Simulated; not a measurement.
# How Mg3Sb2 (P-3m1) expands on warming, part 2 of 2

How much does Mg3Sb2 expand with temperature?

DFT LDA, scalar-relativistic, plane waves, PAW; PAW set soft_1.

So far. Step 2 (A first coarse run): The start is under -2.0 GPa at this level and looks like an insulator or semiconductor on this mesh. Step 4 (Tight relaxation): The residual pressure is 0.0047 GPa, small enough for phonons. The relaxed cell has a = 4.499, c = 7.116 Å (conventional setting).

The database entry behind the starting cell differs from later determinations by our own check (about 0.5 % long), so it need not match the best structure at ambient conditions.

### Step 5. Phonons on strained cells

The study relaxes the crystal at several strains, solves the phonons on some of them and minimises the free energy at each temperature (static energy, vibrations, the electrons in a metal, and PV under a set pressure); the q-mesh sets how far the force constants reach.

input.yaml

```yaml
crystal:
  lattice:
    - [4.4986178592, 0.0, 0.0]
    - [-2.2493089296, 3.895917348, 0.0]
    - [0.0, 0.0, 7.1157571275]
  atoms:
    - { symbol: Mg, position: [0.3333333333, 0.6666666667, 0.6322699426] }
    - { symbol: Mg, position: [0.6666666667, 0.3333333333, 0.3677300574] }
    - { symbol: Mg, position: [0.0, 0.0, 0.0] }
    - { symbol: Sb, position: [0.3333333333, 0.6666666667, 0.2246026731] }
    - { symbol: Sb, position: [0.6666666667, 0.3333333333, 0.7753973269] }
kpoints:
  mp_grid: { grid: [10, 10, 6] }
hamiltonian:
  xc: lda
  pseudopotentials: { kind: paw, paw: { folder: soft_1 }, xc_functional: pbe }
scf:
  occupations: { method: gaussian, width: 0.01 }
  lower_state_search: "off"
output:
  eigenvalues: true
phonons:
  method: fd
  qmesh: [2, 2, 1]
  temperatures: { t_max: 800.0, t_step: 50 }
  thermal_expansion: {}
```

Run with:

```console
$ dft run input.yaml --threads 8 --pin off --max-ram 16384MiB --backend cpu --events-out ev --progress --plain --runs-dir out
```

Numbers of over 12 decimals in the logs are rounded to 6 here.

The log of the run:

```text
[...]
Crystal: 5 atoms, lattice volume = 124.712 Å³
Basis set: ecut = 487.2 eV, 2983 PW (Γ)
Bands: 36, of which v1, the nominal top of the filled ones, is band 30 counted from 1 (29 counted from 0)
Symmetry: 12 space group operations
[...]
k-points: 72 of 600
[...]
SCF iter   1: F=—  HF=-18378.849070 eV  |F-HF|=—  |Δ(HF+E_count)|=         —  Δρ=2.78e-2  dr2=1.22e0  ethr=3.10e-3  ⟨swp⟩=8.2  Hψ=12627  notcnv=0
[...]
SCF iter  10: F=-18378.609026 eV  HF=-18378.609026 eV  |F-HF|=3.64e-12  |Δ(HF+E_count)|=  8.37e-11  Δρ=1.33e-7  dr2=1.95e-11  ethr=1.00e-12  ⟨swp⟩=11.7  Hψ=12770  notcnv=0
SCF 1 converged in 10 iterations: F = -18378.609026 eV  dr2 = 1.95e-11
[...]
relax step   1: F+E_penalty+E_count = -18378.60902613 eV  Δ(F+E_penalty+E_count) = +0.000e0 eV  max|allowed force component| = 9.494e-4 eV/Å  Δτ_max = 0.0000 Å  (10 SCF iters, accepted)
[...]
SCF iter   5: F=-18378.609026 eV  HF=-18378.609026 eV  |F-HF|=0.00e0  |Δ(HF+E_count)|=  3.64e-12  Δρ=5.75e-8  dr2=7.51e-12  ethr=1.00e-12  ⟨swp⟩=4.0  Hψ=8497  notcnv=0
SCF 2 converged in 5 iterations: F = -18378.609026 eV  dr2 = 7.51e-12
relax step   2: F+E_penalty+E_count = -18378.60902617 eV  Δ(F+E_penalty+E_count) = -4.602e-8 eV  max|allowed force component| = 8.431e-4 eV/Å  Δτ_max = 0.0003 Å  (5 SCF iters, accepted)
SCF iter   1: F=—  HF=-18378.609026 eV  |F-HF|=—  |Δ(HF+E_count)|=         —  Δρ=4.56e-6  dr2=2.21e-8  ethr=2.93e-10  ⟨swp⟩=3.1  Hψ=5205  notcnv=0
[...]
SCF iter   4: F=-18378.609026 eV  HF=-18378.609026 eV  |F-HF|=7.28e-12  |Δ(HF+E_count)|=  7.28e-12  Δρ=6.66e-8  dr2=1.37e-11  ethr=1.00e-12  ⟨swp⟩=7.8  Hψ=10797  notcnv=0
SCF 3 converged in 4 iterations: F = -18378.609026 eV  dr2 = 1.37e-11
relax step   3: F+E_penalty+E_count = -18378.60902628 eV  Δ(F+E_penalty+E_count) = -1.107e-7 eV  max|allowed force component| = 4.046e-5 eV/Å  Δτ_max = 0.0001 Å  (4 SCF iters, accepted)
SCF iter   1: F=—  HF=-18378.609026 eV  |F-HF|=—  |Δ(HF+E_count)|=         —  Δρ=2.86e-7  dr2=1.63e-10  ethr=1.28e-12  ⟨swp⟩=3.0  Hψ=7015  notcnv=0
SCF iter   2: F=-18378.609026 eV  HF=-18378.609026 eV  |F-HF|=1.09e-11  |Δ(HF+E_count)|=  3.64e-11  Δρ=1.51e-7  dr2=2.93e-11  ethr=1.00e-12  ⟨swp⟩=3.9  Hψ=10057  notcnv=0
SCF 4 converged in 2 iterations: F = -18378.609026 eV  dr2 = 2.93e-11
relax step   4: F+E_penalty+E_count = -18378.60902628 eV  Δ(F+E_penalty+E_count) = -3.602e-10 eV  max|allowed force component| = 9.539e-6 eV/Å  Δτ_max = 0.0000 Å  (2 SCF iters, accepted)
SCF converged after 2 iterations
Free energy (F): -18378.609026 eV
[...]
Internal energy: -18378.609026 eV  (E = F + TS)
E sigma→0 (E₀):  -18378.609026 eV
Fermi energy:    7.790329 eV
[...]
--- Stress (GPa, compression-positive) ---
        0.003779      -0.000000       0.000000
       -0.000000       0.003779       0.000000
        0.000000       0.000000       0.000968
  P = ⅓ Tr σ = 0.0028 GPa (0.028 kbar)
--- Band table (eV; the first three rows and the last of 72) ---
  k-point 0: bands = [... 26 lower, 6.5754, 7.3103, 7.3103, 7.7335, 8.9317, 8.9717, 10.8147, 10.8147, ... 2 higher]
  k-point 1: bands = [... 26 lower, 6.6210, 6.9378, 7.2598, 7.2598, 9.0456, 9.4864, 10.6746, 10.6746, ... 2 higher]
  k-point 2: bands = [... 26 lower, 6.7488, 6.7488, 7.1204, 7.1204, 9.2655, 9.8096, 10.5087, 10.5087, ... 2 higher]
  k-point 71: bands = [... 26 lower, 3.7547, 4.3561, 6.6409, 6.6729, 9.4510, 9.5182, 10.3517, 10.4554, ... 2 higher]
── thermal expansion: 5 new cells, 5 in all ──
thermal expansion: relaxation of cell 2
thermal expansion: relaxation of cell 3
thermal expansion: relaxation of cell 4
thermal expansion: relaxation of cell 5
── thermal expansion: 3 new cells, 8 in all ──
thermal expansion: relaxation of cell 6
thermal expansion: electrons of cell 6
thermal expansion: phonons of cell 6
thermal expansion: relaxation of cell 7
thermal expansion: relaxation of cell 8
thermal expansion: electrons of cell 1
thermal expansion: electrons of cell 2
thermal expansion: electrons of cell 3
thermal expansion: electrons of cell 4
thermal expansion: electrons of cell 5
thermal expansion: electrons of cell 7
thermal expansion: electrons of cell 8
thermal expansion: phonons of cell 7
thermal expansion: phonons of cell 8
── thermal expansion: 10 new cells, 18 in all ──
thermal expansion: relaxation of cell 9
thermal expansion: relaxation of cell 10
thermal expansion: relaxation of cell 11
thermal expansion: relaxation of cell 12
thermal expansion: relaxation of cell 13
thermal expansion: relaxation of cell 14
thermal expansion: relaxation of cell 15
thermal expansion: relaxation of cell 16
thermal expansion: relaxation of cell 17
thermal expansion: relaxation of cell 18
thermal expansion: electrons of cell 9
thermal expansion: electrons of cell 10
thermal expansion: electrons of cell 11
thermal expansion: electrons of cell 12
thermal expansion: electrons of cell 13
thermal expansion: electrons of cell 14
thermal expansion: electrons of cell 15
thermal expansion: electrons of cell 16
thermal expansion: electrons of cell 17
thermal expansion: electrons of cell 18
thermal expansion: phonons of cell 9
thermal expansion: phonons of cell 10
thermal expansion: phonons of cell 11
thermal expansion: phonons of cell 12
thermal expansion: phonons of cell 13
WARN: thermal expansion: phonon_interpolation_lacks_dipole_term in the phonons of 8 cells: 6, 7, 8, 9, 10, 11, 12, 13
--- Relaxed structure (4 steps of the walk, 4 accepted, 0 SCFs on fresh bases) ---
  F+E_penalty+E_count = -18378.60902628 eV   max|allowed force component| = 9.539e-6 eV/Å
  atoms:
    - { symbol: Mg, position: [0.333333, 0.666667, 0.632261] }
    - { symbol: Mg, position: [0.666667, 0.333333, 0.367739] }
    - { symbol: Mg, position: [0, 0, 0] }
    - { symbol: Sb, position: [0.333333, 0.666667, 0.224581] }
    - { symbol: Sb, position: [0.666667, 0.333333, 0.775419] }
--- Thermal expansion: 18 cells in 3 rounds, 0 GPa ---
  no lower state was looked for at cell 6: scf.lower_state_search: off
  without vibrations: a 4.49875, b 4.49875, c 7.11572 Å, V 124.7193 Å³, B 47.67 GPa
  at 0 K: a 4.50831, b 4.50831, c 7.12950 Å, V 125.4923 Å³, B 46.75 GPa
  zero-point expansion: a +0.212, b +0.212, c +0.194, V +0.620 %
      T/K        a/Å        b/Å        c/Å       V/Å³ | expansion of a, b, c, V (1e-6/K)   | that of V in the mean from 25 °C | C_P, C_V (J/mol K of the cell) | B_T, B_S (GPa)
     0.00    4.50831    4.50831    7.12950   125.4923 |    0.00    0.00    0.00    0.00 |   39.66 |     0.000     0.000 |    46.75    46.75
   100.00    4.51019    4.51019    7.13580   125.7080 |   10.21   10.21   17.10   37.52 |   51.11 |    84.845    84.356 |    45.96    46.22
   200.00    4.51621    4.51621    7.15004   126.2955 |   15.45   15.45   21.81   52.71 |   56.05 |   113.267   111.395 |    44.31    45.06
   298.15    4.52359    4.52359    7.16616   126.9942 |   17.65   17.65   23.97   59.26 |       - |   121.868   118.469 |    42.45    43.66
   350.00    4.52784    4.52784    7.17527   127.3946 |   18.57   18.57   25.01   62.15 |   60.81 |   124.482   120.192 |    41.37    42.84
   450.00    4.53665    4.53665    7.19401   128.2249 |   20.32   20.32   27.24   67.89 |   63.82 |   128.333   122.072 |    39.09    41.09
   550.00    4.54632    4.54632    7.21463   129.1409 |   22.30   22.30   30.13   74.73 |   67.12 |   131.817   123.093 |    36.53    39.12
   650.00    4.55700    4.55700    7.23776   130.1645 |   24.73   24.73   34.15   83.62 |   70.95 |   135.727   123.751 |    33.62    36.87
   750.00    4.56898    4.56898    7.26454   131.3340 |   27.97   27.97   40.12   96.06 |   75.63 |   140.822   124.252 |    30.27    34.31
   800.00    4.57561    4.57561    7.27985   131.9930 |   30.07   30.07   44.30  104.45 |   78.44 |   144.176   124.477 |    28.40    32.89
  stiffness (GPa) against the strains that keep the symmetry, 3 along the crystal's axis
    without vibrations: C11 + C12 122.87, C13 24.37, C33 87.15
  the static fit leaves 0.000 meV an atom of the energies and, of the stresses, 0.000 GPa of each cell's largest along a strain (root mean squares over the cells), whose Pulay part it has at -0.005 GPa
  vibrations' free energy: its fit leaves 0.0033 meV an atom at the most
  the electrons' free energy at temperature is in it; its fit leaves 0.0007 meV an atom at the most
  free energies summed between the sampled wave vectors
  estimated error of the fitted expansion in any direction: up to 6.311e-6/K, at 800 K (an estimate, not a bound: it was exceeded on models of known expansion)
  by sums over the sampled wave vectors an expansion of the volume parts by up to 3.31e-6/K
  by a static energy of one degree less an expansion of the volume parts by up to 0.10e-6/K
  band gaps on the cells' k-points are 0.020 to 0.202 eV
  phonon_interpolation_lacks_dipole_term in the phonons of 8 cells: 6, 7, 8, 9, 10, 11, 12, 13
```

Elapsed: 53 min, on 8 threads of Arm Neoverse V1, shared host; peak memory 3.4 GiB.

Numbers from this step:

```yaml
pressure: 0.002842 GPa
volume_expansion_coefficient_at_298_k: 59.27 1e-6/K
c_p_at_298_k: 24.37 J/mol-atom/K
entropy_at_298_k: 37.66 J/mol-atom/K
isothermal_bulk_modulus_at_298_k: 42.45 GPa
grueneisen_parameter_at_298_k: 1.624
volume_at_298_k: 25.40 Å³/atom
principal_linear_expansion_coefficients_at_298_k: 17.65, 17.65, 23.97 1e-6/K
```

Strained cells of the study; zero-point energy where phonons were solved; the pressures are stresses at a fixed cutoff and can carry an offset from the finite basis. Expansion cells, by row:

```
cell  |a| (Å)  |b| (Å)  |c| (Å)  V (Å³/atom)  E - E_lowest (meV/atom)  pressure, compression positive (GPa)  gap (eV)  zero-point energy (meV/atom)
   1    4.499    4.499    7.116        24.94                        0                                -0.003    0.1152                             -
   2    4.535    4.535    7.173        25.55                    2.078                                -1.089   0.09154                             -
   3    4.463    4.463    7.059        24.35                    2.176                                   1.2    0.1378                             -
   4    4.477    4.477    7.186        24.94                    0.758                                 0.038     0.202                             -
   5    4.521    4.521    7.046        24.94                    0.731                                -0.036   0.02889                             -
   6    4.499    4.499    7.116        24.95                        0                                -0.016    0.1143                         28.39
   7    4.522    4.522    7.151        25.33                    0.848                                -0.708   0.09957                         27.71
   8    4.488    4.488    7.151        24.95                    0.183                                 0.004    0.1576                         28.42
   9    4.543    4.543    7.211        25.78                    3.911                                -1.459    0.1021                         26.91
  10    4.565    4.565     7.26         26.2                    8.653                                -2.105   0.09428                         26.17
  11    4.587    4.587    7.308        26.63                    15.15                                -2.705   0.08544                         25.43
  12    4.556    4.556    7.181        25.82                    4.409                                -1.547   0.06068                         26.81
  13    4.573    4.573     7.34        26.59                    14.75                                -2.622    0.1244                         25.52
  14    4.455    4.455    7.045        24.21                     3.36                                 1.508    0.1423                             -
  15    4.477    4.477     7.08        24.58                    0.819                                 0.722    0.1285                             -
  16    4.619    4.619    7.379        27.27                    27.53                                -3.493   0.07097                             -
  17    4.516    4.516    7.274        25.69                    4.079                                -1.277    0.1859                             -
  18     4.57     4.57     7.15        25.86                    5.282                                -1.631   0.01995                             -
```

Quasi-harmonic; a, b, c are the run's own cell vectors. Expansion, by row:

```
T (K)  a (Å)  b (Å)  c (Å)  alpha (deg)  beta (deg)  gamma (deg)  cell volume (Å³/cell)  alpha_a (1e-6/K)  alpha_b (1e-6/K)  alpha_c (1e-6/K)  alpha_V (1e-6/K)  C_P (J/mol-atom/K)  C_V (J/mol-atom/K)  S (J/mol-atom/K)  B_T (GPa)  B_S (GPa)  Grueneisen  extrapolation  fit error (1e-6/K)
    0  4.508  4.508   7.13           90          90          120                  125.5                 0                 0                 0                 0                   0                   0                 0      46.75      46.75           -              0                   0
   50  4.509  4.509  7.131           90          90          120                  125.5               3.8               3.8              9.51             17.11               8.951               8.941              5.31      46.58      46.63       1.348              0                0.54
  100   4.51   4.51  7.136           90          90          120                  125.7             10.21             10.21              17.1             37.52               16.97               16.87             14.28      45.96      46.22       1.547              0                0.62
  150  4.513  4.513  7.143           90          90          120                    126             13.59             13.59             20.17             47.34               20.78               20.55             21.98      45.17      45.68       1.579              0                0.65
  200  4.516  4.516   7.15           90          90          120                  126.3             15.45             15.45             21.81             52.71               22.65               22.28             28.24      44.31      45.06       1.595              0                0.67
  250   4.52   4.52  7.158           90          90          120                  126.6             16.69             16.69             22.99             56.37               23.71               23.18             33.42      43.39      44.37       1.609              0                0.73
298.1  4.524  4.524  7.166           90          90          120                    127             17.65             17.65             23.97             59.26               24.37               23.69             37.66      42.45      43.66       1.624              0                0.83
  300  4.524  4.524  7.166           90          90          120                    127             17.68             17.68             24.01             59.37               24.39               23.71             37.81      42.41      43.63       1.624              0                0.83
  350  4.528  4.528  7.175           90          90          120                  127.4             18.57             18.57             25.01             62.15                24.9               24.04             41.61      41.37      42.84       1.641              0                0.92
  400  4.532  4.532  7.184           90          90          120                  127.8             19.44             19.44             26.07             64.94                25.3               24.26             44.96      40.26         42       1.659              0                1.01
  450  4.537  4.537  7.194           90          90          120                  128.2             20.32             20.32             27.24             67.89               25.67               24.41             47.96      39.09      41.09       1.679              0                1.09
  500  4.541  4.541  7.204           90          90          120                  128.7             21.27             21.27             28.58             71.12               26.01               24.53             50.68      37.85      40.14       1.701              0                1.17
  550  4.546  4.546  7.215           90          90          120                  129.1              22.3              22.3             30.13             74.73               26.36               24.62             53.18      36.53      39.12       1.724              0                1.29
  600  4.552  4.552  7.226           90          90          120                  129.6             23.44             23.44             31.96             78.84               26.73               24.69             55.49      35.12      38.03       1.751              0                1.53
  650  4.557  4.557  7.238           90          90          120                  130.2             24.73             24.73             34.15             83.62               27.14               24.75             57.64      33.62      36.87       1.781              0                 1.9
  700  4.563  4.563  7.251           90          90          120                  130.7             26.22             26.22             36.81             89.26               27.61                24.8             59.67      32.01      35.64       1.814              0                2.35
  750  4.569  4.569  7.265           90          90          120                  131.3             27.97             27.97             40.12             96.06               28.16               24.85             61.59      30.27      34.31       1.851              0                3.31
  800  4.576  4.576   7.28           90          90          120                    132             30.07             30.07              44.3             104.5               28.84               24.89             63.43       28.4      32.89       1.894              0                6.31
```

Expansion coefficient against temperature; values in 1e-6/K:

```
temperature (K)  volume  principal 1  principal 3
              0       0            0            0
             50    17.1          3.8         9.51
            100    37.5         10.2         17.1
            150    47.3         13.6         20.2
            200    52.7         15.4         21.8
            250    56.4         16.7         23.0
            298    59.3         17.6         24.0
            300    59.4         17.7         24.0
            350    62.1         18.6         25.0
            400    64.9         19.4         26.1
            450    67.9         20.3         27.2
            500    71.1         21.3         28.6
            550    74.7         22.3         30.1
            600    78.8         23.4         32.0
            650    83.6         24.7         34.1
            700    89.3         26.2         36.8
            750    96.1         28.0         40.1
            800     104         30.1         44.3
```

At 298 K the volume expansion is 59.3 × 10⁻⁶/K and B_T is 42.4 GPa. The program raised the cutoff to 487.2 eV by itself: with no cutoff typed, the study takes about 1.16 times the default for its relaxations and scales it with the volume for the phonons.

### Step 6. What came out

* settings of these figures: LDA, 487.2 eV, k 10×10×6, q 2×2×1
* volume expansion coefficient at 298 K: 59.27 1e-6/K
* C_P at 298 K: 24.37 J/mol-atom/K
* entropy at 298 K: 37.66 J/mol-atom/K
* isothermal bulk modulus at 298 K: 42.45 GPa
* Grüneisen parameter at 298 K: 1.624
* volume at 298 K: 25.40 Å³/atom
* principal linear expansion coefficients at 298 K: 17.65, 17.65, 23.97 1e-6/K

What this shows: Near room temperature Mg3Sb2 expands by 59.3 × 10⁻⁶/K in volume by LDA, with C_P = 24.4 J/(mol K) per mole of atoms and B_T = 42.4 GPa. The expansion is anisotropic: the principal values at 298 K run from 17.6 to 24.0 × 10⁻⁶/K. At some temperatures (first at 800 K) the program's own estimate of the fit error is large against the linear coefficients, so those rows are unreliable. Between 298.15 and 800 K the bulk modulus falls by 33 % and the Grüneisen parameter grows; in this range the quasi-harmonic approximation, which lacks anharmonicity at fixed volume, tends to overshoot. C_P at room temperature is 98 % of the classical 3R an atom; C_V is 95 %, and the rest is expansion work. The program warned that the phonons of some cells were interpolated without the dipole term. The PAW files were made for PBE and are used here under another functional, for which the program regenerates the frozen cores.

[Logs are printed without paths, hosts, clocks, repeated set-up lines and the standing remarks that a program may print on its own settings, such as how far it seeks lower states.]

[Hosts, paths, dates, database ids (printed as entryN), source tags and the programs' standing remarks are cut or masked in the printed files.]

[A step with changed settings may run another functional than the one named; its input shows which.]
